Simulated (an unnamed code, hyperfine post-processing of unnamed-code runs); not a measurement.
# Hyperfine shifts in Li2NiF4 from spin-polarised DFT, part 2 of 2

How far does Ni shift the 7Li and 19F resonances of Li2NiF4 at 320 K?

DFT, PBEsol+U, plane-wave PAW, default files, collinear spin, scalar-relativistic.

So far. Step 2 (All moments parallel): Spin density in the bc plane of the conventional cell at fractional x = 0.000, with atoms of Ni and F and Li within 0.2 Å of it.

### Step 3. One ion reversed at a time (continued)

The parallel state has -18835.2557 eV at zero smearing. Each flip reverses one ion with all its periodic images. It gives an energy and, by half the change of the contact field, the share of that set of ions in each shift at 320 K (ppm; atoms of one site can get unlike shares):

```
atom reversed  energy (eV)  change (meV)  Li(1)  Li(2)  F(1)        F(2)
          Ni1  -18835.2506           5.1     76    -33  7560  -52 / 7080
```

In mean-field theory Θ = ΔE (S + 1) / (6 S k_B): Θ = 20 K. Couplings between an ion and its own images are missing, but in this cell they lie beyond the nearest magnetic neighbours. Θ = 0 is used for the shifts.

### Step 4. The ladder of functionals

Spin transfer to the ligands hangs on how far the functional delocalises the open shell, so other levels show how much the fields depend on it.

Contact fields (T) with all moments parallel; times on 4 threads of Arm Neoverse V2, shared host. PBE0 ran on a 4×4×4 mesh, against 5×5×5 for the first row.

```
              level  moment (μB)  time   Li(1)    Li(2)  F(1)  F(2)
  PBEsol +U Ni 5 eV         4.00  16 s  0.0542  -0.0234  5.40  2.51
PBEsol +U Ni 6.2 eV         4.00  16 s  0.0497  -0.0211  5.19  2.43
  PBEsol +U Ni 4 eV         4.00  17 s  0.0583  -0.0255  5.58  2.57
               PBE0         4.00  90 s  0.0406  -0.0248  5.97  2.84
```

### Step 5. Shifts at temperature

The shift is δ = B · g μB (S + 1) / (3 k_B (T − Θ)) with g = 2; at 320 K and Θ = 0 K one tesla gives 2799 ppm. The anisotropy is a sum over point dipoles on the Ni ions, scaled alike; on atoms bound to Ni, spin in their own p shell adds an anisotropy that this leaves out.

```
 site  nucleus  δ_iso (ppm)  with the calculated Θ  reduced anisotropy (ppm)  asymmetry
Li(1)      7Li          152                    162                      -242       0.64
Li(2)      7Li          -66                    -70                       862       0.65
 F(1)      19F        15100                  16100                     -1210       0.23
 F(2)      19F         7020                   7490                      1290       0.03
```

The reduced anisotropy is δ_zz − δ_iso, with zz the principal value farthest from δ_iso. The Weiss constant adds its own doubt: exchange couplings from semilocal functionals with a U can miss even their sign, and a Θ lower by 100 K would lower every shift by 24 %.

7Li MAS at 9.4 T (155.6 MHz), 40 kHz, 320 K; contact and dipolar shift alone, no orbital or quadrupolar part; lines under 1.5 % of the strongest are left out. Lines of the NMR spectrum (strongest = 100):

```
position (ppm)         label  intensity
        -837.0      Li(2) -3        3.8
        -579.9      Li(2) -2         12
        -322.7      Li(2) -1         34
        -105.3      Li(1) -1        6.6
         -65.6  Li(2) centre         23
         151.8  Li(1) centre        100
         191.6      Li(2) +1         19
         409.0      Li(1) +1        7.6
         448.7      Li(2) +2         15
         705.8      Li(2) +3        5.8
         963.0      Li(2) +4        1.5
```

### Step 6. A run that failed

One trial run was spoilt on purpose (a U on a shell that isn't there).

input.yaml reads:

```yaml
crystal:
  lattice:
    - [-2.8769086451, 2.9496268703, 4.0997588655]
    - [2.8769086451, -2.9496268703, 4.0997588655]
    - [2.8769086451, 2.9496268703, -4.0997588655]
  atoms:
    - { symbol: Ni, position: [0.5, 0.0, 0.5], spin: 2.0 }
    - { symbol: Ni, position: [0.0, 0.0, 0.0], spin: 2.0 }
    - { symbol: F, position: [0.7473935628, 0.7597064881, 0.5123129254] }
    - { symbol: F, position: [0.2764408277, 0.7601092613, 0.5163315665] }
    - { symbol: F, position: [0.7473935628, 0.2350806374, 0.9876870746] }
    - { symbol: F, position: [0.7437776948, 0.7601092613, 0.9836684335] }
    - { symbol: F, position: [0.2562223052, 0.2398907387, 0.0163315665] }
    - { symbol: F, position: [0.7235591723, 0.2398907387, 0.4836684335] }
    - { symbol: F, position: [0.2526064372, 0.7649193626, 0.0123129254] }
    - { symbol: F, position: [0.2526064372, 0.2402935119, 0.4876870746] }
    - { symbol: Li, position: [0.8869285007, 0.6369285007, 0.25] }
    - { symbol: Li, position: [0.5, 0.0, 0.0] }
    - { symbol: Li, position: [0.5, 0.5, 0.5] }
    - { symbol: Li, position: [0.1130714993, 0.3630714993, 0.75] }
magnetization:
  spin_polarized: true
kpoints:
  mp_grid: { grid: [5, 5, 5] }
scf:
  lower_state_search: "off"
  occupations: { method: fermi_dirac, width: 0.02 }
  max_iter: 75
hamiltonian:
  xc: pbesol
  hubbard: { sites: [{ species: Li, l: f, u_eff: 4.0 }] }
output:
  efg:
    contact_densities: true
    quadrupole_moments_barn: { Ni: 0.162, Li: -0.0401 }
  forces: true
```

Run with:

```console
dft run input.yaml --threads 4 --pin off --max-ram 8192MiB --backend cpu --events-out ev --progress --plain --runs-dir out
```

The log of the run:

```text
Error: inconsistent input (hamiltonian.hubbard.sites[].l, hamiltonian.hubbard.sites[].shell): the file of Li doesn't list 4f, and it can't be added: PBE doesn't bind the shell 4f of the free atom, whose level lies at +0.99 eV. Type an atom or ion with it (hamiltonian.pseudopotentials.projection_atoms), take another file or name another shell
```

Wall time 0.11 s (4 threads of Arm Neoverse V2, shared host); peak memory 0.083 GiB.

The program refused it. It gives no fields.

### Step 7. Summary of results

```
spin of Ni                                   : 1.00
Weiss constant, mean field (rough, not used) : 20 K
7Li contact shift at 320 K, Θ = 0 K          : 152, -66 ppm
19F contact shift at 320 K, Θ = 0 K          : 15100, 7020 ppm
```

In words: At 320 K the Ni moments shift 7Li on Li(1) by 152 ppm, 7Li on Li(2) by -66 ppm, 19F on F(1) by 15100 ppm and 19F on F(2) by 7020 ppm, scaled with a pure Curie law. No measured Weiss constant is at hand, and the one from single flips is too rough to scale with, so the shifts are given for a pure Curie law; each 30 K of Θ would move them by about 9 %. The calculated Θ of 20 K would multiply them by 1.07. Over the levels shown that keep the moment, the field at Li(1) runs from 0.0406 T (PBE0) to 0.0583 T (PBEsol +U Ni 4 eV). 1 further run of this session (trial settings, or flips that did not finish) is not shown. The shift of Li(2) is negative: the spin density at the nucleus is opposite to the Ni moments, the mark of spin polarisation outweighing delocalisation. All this holds only well above the ordering temperature and the strongest exchange, neither of which is computed. The orbital (chemical) shift and the pseudocontact shift from g anisotropy are not included. g = 2 is used; Ni²⁺ has g near 2.2, which would raise the shifts by about a tenth. For anions bound to the magnetic ion the point-dipole anisotropy lacks the spin in their own p orbitals, and their lines are broad and relax fast. On F(2) total and valence fields differ by over a quarter of the total (by up to 0.27 times the total); that core part hangs on the functional and on the program's treatment of the cores, and where it exceeds the total neither size nor sign of the shift is settled. The dipole sum is for a spherical crystallite; bulk susceptibility, which broadens real lines, and quadrupolar couplings are left out.

[Logs are printed without paths, hosts, clocks, repeated set-up lines and the standing remarks that a program may print on its own settings, such as how far it seeks lower states.]

[Hosts, paths, dates, database ids (printed as entryN), source tags and the programs' standing remarks are cut or masked in the printed files.]
